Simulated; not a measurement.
**Preparing PbF2 (Fm-3m) as a host crystal**

Before any defect goes in: PbF2 (Fm-3m) at rest, and how it screens a charge.

Method: plane-wave PAW DFT, PBE; relaxation of the host's cell and atoms; PAW set soft_1, in the first sound run; inputs show where later runs differ.

This is a report of a sequence of runs, with most program output left out.

**1. The starting structure**

The structure is cubic, space group Fm-3m (No. 225). The conventional cell has a = 5.916 Å, b = 5.916 Å, c = 5.916 Å, α = 90.00°, β = 90.00°, γ = 90.00°. Pb has 8 F at 2.56 Å nearest. Nearest to F lie 4 Pb at 2.56 Å. Farther neighbours and most contacts between anions are not listed.

**2. Host cell relaxation**

Cell and atoms are relaxed together, until forces and stress fall under their thresholds.

cell/input.yaml

```yaml
crystal:
  lattice:
    - [0.0, 2.9579484, 2.9579484]
    - [2.9579484, 0.0, 2.9579484]
    - [2.9579484, 2.9579484, 0.0]
  atoms:
    - { symbol: Pb, position: [0.0, 0.0, 0.0] }
    - { symbol: F, position: [0.75, 0.75, 0.75] }
    - { symbol: F, position: [0.25, 0.25, 0.25] }
basis:
  ecutwfc: 420
  xc_grid: 2
hamiltonian:
  xc: pbe
  pseudopotentials: { kind: paw, paw: { folder: soft_1 } }
kpoints:
  mp_grid: { grid: [8, 8, 8] }
scf:
  occupations: { method: fixed }
  max_iter: 100
relax:
  f_tol: 0.005
  max_steps: 60
  cell: {}
output:
  forces: true
  stress: true
checkpoint:
  write: "../cell.run"
  compress: false
  write_wavefunctions: false
  write_every: 100000
```

Launch:

```sh
$ dft run input.yaml --threads 4 --pin off --max-ram 17899MiB --backend cpu --events-out ev --progress --plain --runs-dir out
```

The job ended after 2.2 s (4 threads of Arm Neoverse V2, shared host; peak memory 0.33 GiB).

The steps of the relaxation:

| step | energy less that of the first step (eV) | largest force component (eV/Å) | pressure (GPa) | volume (Å³) |
| --- | --- | --- | --- | --- |
| 1 | 0.0000 | 0.0000 | 3.15 | 51.76 |
| 2 | -0.0022 | 0.0000 | -2.15 | 55.59 |
| 3 | -0.0165 | 0.0000 | -0.13 | 53.97 |
| 4 | -0.0167 | 0.0000 | 0.01 | 53.87 |
| 5 | -0.0213 | 0.0000 | 0.19 | 53.87 |
| 6 | -0.0212 | 0.0000 | 0.01 | 54.01 |
| 7* | -0.0213 | 0.0000 | 0.02 | 54.01 |

Relaxation steps marked * repeat the geometry before them on a plane-wave basis chosen anew for their cell, so energy and pressure can jump there. The log counts 2 steps on a newly chosen plane-wave basis, not all of them marked here; energy and pressure can jump at such steps.

Forces are held to the 48 operations that the run works with; a distortion that breaks them can't arise in this run.

| conventional cell, symmetrised | before | after | change |
| --- | --- | --- | --- |
| a (Å) | 5.916 | 6.000 | +1.4 % |
| b (Å) | 5.916 | 6.000 | +1.4 % |
| c (Å) | 5.916 | 6.000 | +1.4 % |
| volume (Å³/atom) | 17.25 | 18.00 | +4.3 % |

Final coordinates:

```xyz
3
Lattice="0.0000 3.0002 3.0002 3.0002 0.0000 3.0002 3.0002 3.0002 0.0000" Properties=species:S:1:pos:R:3 pbc="T T T"
Pb    0.0000    0.0000    0.0000
F     4.5002    4.5002    4.5002
F     1.5001    1.5001    1.5001
```

Numbers from this step:

| Item | Value |
| --- | --- |
| pressure | 0.01764 GPa |

The relaxation ends with a pressure of 0.02 GPa.

**3. Dielectric tensors of the host**

The response to a uniform electric field gives the electronic dielectric tensor.

This step: plane-wave PAW DFPT, PBEsol; dielectric tensors, Born charges and zone-centre modes of the host; PAW set soft_1.

eps/input.yaml

```yaml
crystal:
  lattice:
    - [0.0, 3.0001664648, 3.0001664648]
    - [3.0001664648, 0.0, 3.0001664648]
    - [3.0001664648, 3.0001664648, 0.0]
  atoms:
    - { symbol: Pb, position: [0.0, 0.0, 0.0] }
    - { symbol: F, position: [0.75, 0.75, 0.75] }
    - { symbol: F, position: [0.25, 0.25, 0.25] }
basis:
  ecutwfc: 420
hamiltonian:
  xc: pbesol
  pseudopotentials: { kind: paw, paw: { folder: soft_1 }, xc_functional: pbe }
kpoints:
  mp_grid: { grid: [7, 7, 7] }
scf:
  occupations: { method: fixed }
  max_iter: 100
phonons:
  method: dfpt
  dielectric: true
  rigid_motions: translations
```

The job ended after 6.7 s (4 threads; peak memory 0.54 GiB; 25 s of CPU time).

Electronic dielectric tensor:

```
3.35 0.00 0.00
0.00 3.35 0.00
0.00 0.00 3.35
```

Static dielectric tensor:

```
55.47  0.00  0.00
 0.00 55.47  0.00
 0.00  0.00 55.47
```

The electronic dielectric tensor is isotropic, 3.35. The static dielectric tensor is isotropic, 55.47.

**4. Defect free supercell relaxed in its symmetry**

This cell, the one that will hold the defects, is built from the relaxed host. Its coarser k-points can move the atoms a little, so it is relaxed from the symmetric sites, as the reference for the test of stability.

This step: plane-wave PAW DFT, PBE; relaxation of the defect-free supercell in its symmetry; PAW set soft_1.

System of this step: PbF2 (Fm-3m). Symmetry: Fm-3m, No. 225, cubic system. Conventional cell: a = 6.000 Å, b = 6.000 Å, c = 6.000 Å, α = 90.00°, β = 90.00°, γ = 90.00°. Nearest to Pb lie 8 F at 2.60 Å. Nearest to F lie 4 Pb at 2.60 Å. Farther neighbours and most contacts between anions are not listed.

pristine.symmetric/input.yaml

```yaml
crystal:
  lattice:
    - [0.0, 6.0003329297, 6.0003329297]
    - [6.0003329297, 0.0, 6.0003329297]
    - [9.0004993945, 9.0004993945, 0.0]
  atoms:
    - { symbol: Pb, position: [0.0, 0.0, 0.0] }
    - { symbol: F, position: [0.375, 0.375, 0.25] }
    - { symbol: F, position: [0.125, 0.125, 0.0833333333] }
    - { symbol: Pb, position: [0.0, 0.0, 0.3333333333] }
    - { symbol: F, position: [0.375, 0.375, 0.5833333333] }
    - { symbol: F, position: [0.125, 0.125, 0.4166666667] }
    - { symbol: Pb, position: [0.0, 0.0, 0.6666666667] }
    - { symbol: F, position: [0.375, 0.375, 0.9166666667] }
[... 24 atom lines left out ...]
    - { symbol: F, position: [0.625, 0.625, 0.4166666667] }
    - { symbol: Pb, position: [0.5, 0.5, 0.6666666667] }
    - { symbol: F, position: [0.875, 0.875, 0.9166666667] }
    - { symbol: F, position: [0.625, 0.625, 0.75] }
basis:
  ecutwfc: 420
  xc_grid: 2
hamiltonian:
  xc: pbe
  pseudopotentials: { kind: paw, paw: { folder: soft_1 } }
kpoints:
  mp_grid: { grid: [1, 1, 1] }
scf:
  occupations: { method: fermi_dirac, width: 0.01 }
  max_iter: 100
  lower_state_search: "off"
output:
  forces: true
relax:
  f_tol: 0.015
  max_steps: 60
  escape_saddle: false
checkpoint:
  write: "../pristine.symmetric.run"
  compress: false
  write_wavefunctions: false
  write_every: 100000
```

It took 5.5 s on 4 threads; peak memory 0.76 GiB.

The steps of the relaxation:

| step | energy less that of the first step (eV) | largest force component (eV/Å) |
| --- | --- | --- |
| 1 | 0.0000 | 0.0434 |
| 2 | -0.0076 | 0.0313 |
| 3 | -0.0155 | 0.0006 |

Forces are held to the 48 operations that the run works with; a distortion that breaks them can't arise in this run.

The atoms that moved most (Å):

| atom | dx | dy | dz | length |
| --- | --- | --- | --- | --- |
| F32 | -0.010 | -0.010 | 0.011 | 0.018 |
| F35 | -0.010 | -0.010 | 0.011 | 0.018 |
| F26 | -0.010 | -0.010 | 0.011 | 0.018 |
| F17 | -0.010 | -0.010 | 0.011 | 0.018 |
| F5 | -0.010 | -0.010 | 0.011 | 0.018 |
| F8 | -0.010 | -0.010 | 0.011 | 0.018 |
| F23 | -0.010 | -0.010 | 0.011 | 0.018 |
| F14 | -0.010 | -0.010 | 0.011 | 0.018 |

Final coordinates:

```xyz
36
Lattice="0.0000 6.0003 6.0003 6.0003 0.0000 6.0003 9.0005 9.0005 0.0000" Properties=species:S:1:pos:R:3 pbc="T T T"
Pb    0.0000    0.0000    0.0000
F     4.4901    4.4901    4.5112
F     1.5102    1.5102    1.4892
Pb    3.0002    3.0002    0.0000
F     7.4903    7.4903    4.5112
F     4.5104    4.5104    1.4892
Pb    6.0003    6.0003    0.0000
F    10.4904   10.4904    4.5112
F     7.5106    7.5106    1.4892
Pb    3.0002    0.0000    3.0002
F     7.4903    4.4901    7.5113
F     4.5104    1.5102    4.4893
Pb    6.0003    3.0002    3.0002
F    10.4904    7.4903    7.5113
F     7.5106    4.5104    4.4893
Pb    9.0005    6.0003    3.0002
F    13.4906   10.4904    7.5113
F    10.5107    7.5106    4.4893
Pb    0.0000    3.0002    3.0002
F     4.4901    7.4903    7.5113
F     1.5102    4.5104    4.4893
Pb    3.0002    6.0003    3.0002
F     7.4903   10.4904    7.5113
F     4.5104    7.5106    4.4893
Pb    6.0003    9.0005    3.0002
F    10.4904   13.4906    7.5113
F     7.5106   10.5107    4.4893
Pb    3.0002    3.0002    6.0003
F     7.4903    7.4903   10.5115
F     4.5104    4.5104    7.4895
Pb    6.0003    6.0003    6.0003
F    10.4904   10.4904   10.5115
F     7.5106    7.5106    7.4895
Pb    9.0005    9.0005    6.0003
F    13.4906   13.4906   10.5115
F    10.5107   10.5107    7.4895
```

The relaxation ends 0.4 meV an atom lower, with a largest force component of 6.4e-4 eV/Å.

**5. Defect free supercell relaxed from displaced atoms**

This step: plane-wave PAW DFT, PBE; relaxation of the defect-free supercell from random displacements, a test of the host's stability; PAW set soft_1.

pristine.rattled/input.yaml, as its differences from pristine.symmetric/input.yaml of step 4:

```diff
@@ -58,6 +58,6 @@
   f_tol: 0.015
-  max_steps: 60
-  escape_saddle: false
+  max_steps: 120
+  random_displacement: { amplitude: 0.06, seed: 8383 }
 checkpoint:
-  write: "../pristine.symmetric.run"
+  write: "../pristine.rattled.run"
   compress: false
```

The job ended after 14 s (4 threads; peak memory 0.76 GiB).

The steps of the relaxation:

| step | energy less that of the first step (eV) | largest force component (eV/Å) |
| --- | --- | --- |
| 1 | 0.0000 | 0.4003 |
| 2 | 0.2805 | 0.7287 |
| 3 | -0.2437 | 0.0491 |
| 4 | -0.1679 | 0.1228 |
| 5 | -0.2492 | 0.0193 |
| 6 | -0.2495 | 0.0131 |

Relaxation steps 2, 4 were tried and not accepted.

The atoms that moved most (Å, from the sites as typed, ahead of the random displacement, the mean shift of all atoms taken out):

| atom | dx | dy | dz | length |
| --- | --- | --- | --- | --- |
| F3 | 0.007 | 0.017 | -0.015 | 0.024 |
| F2 | -0.014 | -0.009 | 0.015 | 0.023 |
| F23 | -0.016 | -0.013 | 0.008 | 0.022 |
| F9 | 0.017 | 0.008 | -0.011 | 0.022 |
| F8 | -0.013 | -0.005 | 0.017 | 0.022 |
| F5 | -0.012 | -0.014 | 0.011 | 0.022 |
| F24 | 0.011 | 0.014 | -0.010 | 0.021 |
| F20 | -0.014 | -0.012 | 0.009 | 0.020 |

Final coordinates:

```xyz
36
Lattice="0.0000 6.0003 6.0003 6.0003 0.0000 6.0003 9.0005 9.0005 0.0000" Properties=species:S:1:pos:R:3 pbc="T T T"
Pb   -0.0166    0.0046    0.0158
F     4.4764    4.4907    4.5284
F     1.4977    1.5161    1.4979
Pb    2.9916    2.9947    0.0154
F     7.4785    7.4859    4.5243
F     4.5022    4.5112    1.5022
Pb    5.9895    5.9952    0.0155
F    10.4783   10.4948    4.5299
F     7.5080    7.5081    1.5023
Pb    3.0004   -0.0091    3.0114
F     7.4813    4.4924    7.5261
F     4.5038    1.5057    4.5058
Pb    5.9977    3.0018    3.0148
F    10.4816    7.4901    7.5203
F     7.4964    4.5058    4.4989
Pb    8.9946    6.0060    3.0131
F    13.4816   10.4844    7.5223
F    10.4962    7.5095    4.4967
Pb   -0.0050    2.9980    3.0144
F     4.4770    7.4876    7.5225
F     1.5009    4.5057    4.4980
Pb    2.9880    5.9978    3.0123
F     7.4751   10.4865    7.5215
F     4.5022    7.5132    4.5029
Pb    5.9912    9.0025    3.0165
F    10.4856   13.4878    7.5260
F     7.4996   10.5090    4.4990
Pb    2.9872    3.0005    6.0097
F     7.4830    7.4888   10.5220
F     4.4996    4.5128    7.5088
Pb    5.9928    6.0001    6.0112
F    10.4846   10.4914   10.5266
F     7.5010    7.5105    7.5027
Pb    8.9954    9.0003    6.0147
F    13.4751   13.4937   10.5227
F    10.4996   10.5096    7.5030
```

The relaxation ends 6.9 meV an atom lower than the displaced start, with a largest force component of 0.013 eV/Å.

**6. Host on a dense mesh**

This step: plane-wave PAW DFT, PBE; single point of the defect-free host, a test of the k-point sampling; PAW set soft_1.

System of this step: PbF2 (Fm-3m). It takes space group Fm-3m (No. 225, cubic). The conventional cell has a = 6.000 Å, b = 6.000 Å, c = 6.000 Å, α = 90.00°, β = 90.00°, γ = 90.00°. Nearest to Pb lie 8 F at 2.60 Å. F has 4 Pb at 2.60 Å nearest. Farther neighbours and most contacts between anions are not listed.

dense/input.yaml

```yaml
crystal:
  lattice:
    - [0.0, 3.0001664648, 3.0001664648]
    - [3.0001664648, 0.0, 3.0001664648]
    - [3.0001664648, 3.0001664648, 0.0]
  atoms:
    - { symbol: Pb, position: [0.0, 0.0, 0.0] }
    - { symbol: F, position: [0.75, 0.75, 0.75] }
    - { symbol: F, position: [0.25, 0.25, 0.25] }
basis:
  ecutwfc: 420
  xc_grid: 2
hamiltonian:
  xc: pbe
  pseudopotentials: { kind: paw, paw: { folder: soft_1 } }
kpoints:
  mp_grid: { grid: [8, 8, 8] }
scf:
  occupations: { method: fermi_dirac, width: 0.01 }
  max_iter: 100
  lower_state_search: "off"
checkpoint:
  write: "../dense.run"
  compress: false
  write_wavefunctions: false
  write_every: 100000
```

Wall time 0.39 s (4 threads); peak memory 0.3 GiB.

**7. Defect free supercell at the zone centre**

The supercell is run at the zone centre, to see how far that sampling misses the dense mesh.

System of this step: PbF2 (Fm-3m). Symmetry: Fm-3m, No. 225, cubic system. Conventional cell: a = 6.000 Å, b = 6.000 Å, c = 6.000 Å, α = 90.00°, β = 90.00°, γ = 90.00°. Nearest to Pb lie 8 F at 2.60 Å. F has 4 Pb at 2.60 Å nearest. Farther neighbours and most contacts between anions are not listed.

pristine.sampling_gamma/input.yaml, as its differences from pristine.rattled/input.yaml of step 5:

```diff
@@ -54,10 +54,4 @@
   lower_state_search: "off"
-output:
-  forces: true
-relax:
-  f_tol: 0.015
-  max_steps: 120
-  random_displacement: { amplitude: 0.06, seed: 8383 }
 checkpoint:
-  write: "../pristine.rattled.run"
+  write: "../pristine.sampling_gamma.run"
   compress: false
```

Wall time 2.1 s (4 threads); peak memory 0.75 GiB.

**8. Defect free supercell at the quarter point**

The supercell is run at one point off the zone centre, to see how far that sampling misses the dense mesh.

pristine.sampling_quarter/input.yaml, as its differences from pristine.sampling_gamma/input.yaml of step 7:

```diff
@@ -49,3 +49,3 @@
 kpoints:
-  mp_grid: { grid: [1, 1, 1] }
+  mp_grid: { grid: [1, 1, 1], shift: [0.25, 0.25, 0.25] }
 scf:
@@ -55,3 +55,3 @@
 checkpoint:
-  write: "../pristine.sampling_gamma.run"
+  write: "../pristine.sampling_quarter.run"
   compress: false
```

Elapsed: 2.2 s, on 4 threads; peak memory 0.96 GiB.

**9. Summary of results**

| Quantity | Value |
| --- | --- |
| primitive cell vectors, lengths | 4.243, 4.243, 4.243 Å |
| electronic dielectric constant | 3.35 |
| static dielectric constant | 55.47 |
| gap on the k-mesh of the response run (PBEsol) | 4.37 eV |
| supercell relaxed in its symmetry less the displaced and relaxed one | -0.001 eV |
| energy an atom at the zone centre alone less that on the dense mesh | 0.011 eV |
| energy an atom at one point at (¼, ¼, ¼) less that on the dense mesh | 0.003 eV |

Step 4: From the first step to the last the energy fell by 0.015 eV, and the largest move was 0.018 Å (F32 and 23 other atoms alike). Step 5: The energy fell by 0.250 eV from the randomly displaced start; against the sites as typed, F3 ends farthest off, by 0.02 Å, once the mean shift is taken out. The displaced cell ends within 0.01 eV of the symmetric one relaxed in its symmetry, so no lower structure shows in this supercell. The k-mesh can miss the band edges, so this gap is an upper bound at this level. All at zero temperature.

[Logs are printed without paths, hosts, clocks, repeated set-up lines and the standing remarks that a program may print on its own settings, such as how far it seeks lower states.]

[Hosts, paths, dates, database ids (printed as entryN), source tags and the programs' standing remarks are cut or masked in the printed files.]

[Runs of the host that timed out are not shown.]

[For some hosts the program warned that the k-mesh of the response run may be too coarse for force constants and the static dielectric constant; such warnings are not always shown.]
